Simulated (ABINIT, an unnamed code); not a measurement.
CaC2 (Immm), treated twice.

```xyz
3
Lattice="-1.8949 2.4433 2.6801 1.8949 -2.4433 2.6801 1.8949 2.4433 -2.6801" Properties=species:S:1:pos:R:3 pbc="T T T"
Ca    0.0000    0.0000    0.0000
C     1.8949    1.8141    0.0000
C     0.0000    0.6292    2.6801
```

The cell and positions are those that the Materials Project relaxed with its own functionals (PBE, PBE+U or r2SCAN), kept fixed.

The first (ABINIT, G0W0 on PBEsol, norm-conserving files, 4×4×4 mesh, 41 bands, screening to 114.3 eV, Godby-Needs plasmon pole) moved the gap on the mesh from 2.29 eV to 4.43 eV.

What gap does the second give (ABINIT, G0W0 on PBEsol, norm-conserving files, 4×4×4 mesh, 41 bands, screening to 114.3 eV, contour deformation)?

4.40 eV, that is −0.03 eV from the first. These two treatments agree here; that need not hold for other pole counts or grids.

In the G0W0 run levels were corrected at 2 k points alone, so a gap called «on the mesh» is the least over those, and an edge elsewhere would be missed.

The 4×4×4 mesh is coarse for this cell, which bears on the long-range parts of exchange and screening.

Wall times in the study that this comes from, which may hold more runs than are used here (ABINIT, PBEsol, CaC2, 3 atoms, cutoff 37 Ha), all on 4 MPI ranks of Arm Neoverse V1, shared host:

| run | k-mesh | bands | screening cutoff | frequencies | wall time |
| --- | --- | --- | --- | --- | --- |
| SCF | 6×6×6 | – | – | – | 29 s |
| states at fixed density | 4×4×4 | 97 | – | – | 49 s |
| screening | 4×4×4 | 41 | 4.2 Ha | plasmon pole | 86 s |
| G0W0 self-energy | 4×4×4 | 41 | 4.2 Ha | plasmon pole | 13 s |
| screening | 4×4×4 | 41 | 4.2 Ha | – | 94 s |
| G0W0 self-energy | 4×4×4 | 41 | 4.2 Ha | contour deformation | 13 s |

Each time is that of one step. Some steps read the files of earlier runs, which need not all be listed here.

[Paths, hosts, dates, memory and timing lines, banners, echoed tables and standing remarks are left out of the program output.]

[Logs are printed without paths, hosts, clocks, repeated set-up lines and the standing remarks that a program may print on its own settings, such as how far it seeks lower states.]

[Runs of the session that timed out or met a known fault of the program may be left out.]

[Hosts, paths, dates, database ids (printed as entryN), source tags and the programs' standing remarks are cut or masked in the printed files.]

[G0W0 gaps are taken among the corrected bands and points alone; a level outside them can change the order at an edge.]

[Where the unnamed code stands beside ABINIT at settings called matched, ABINIT's density can come from a denser mesh and the files from another edition; pairs whose starting gaps differed by over 0.03 eV were left out, so agreement reads better than it is.]
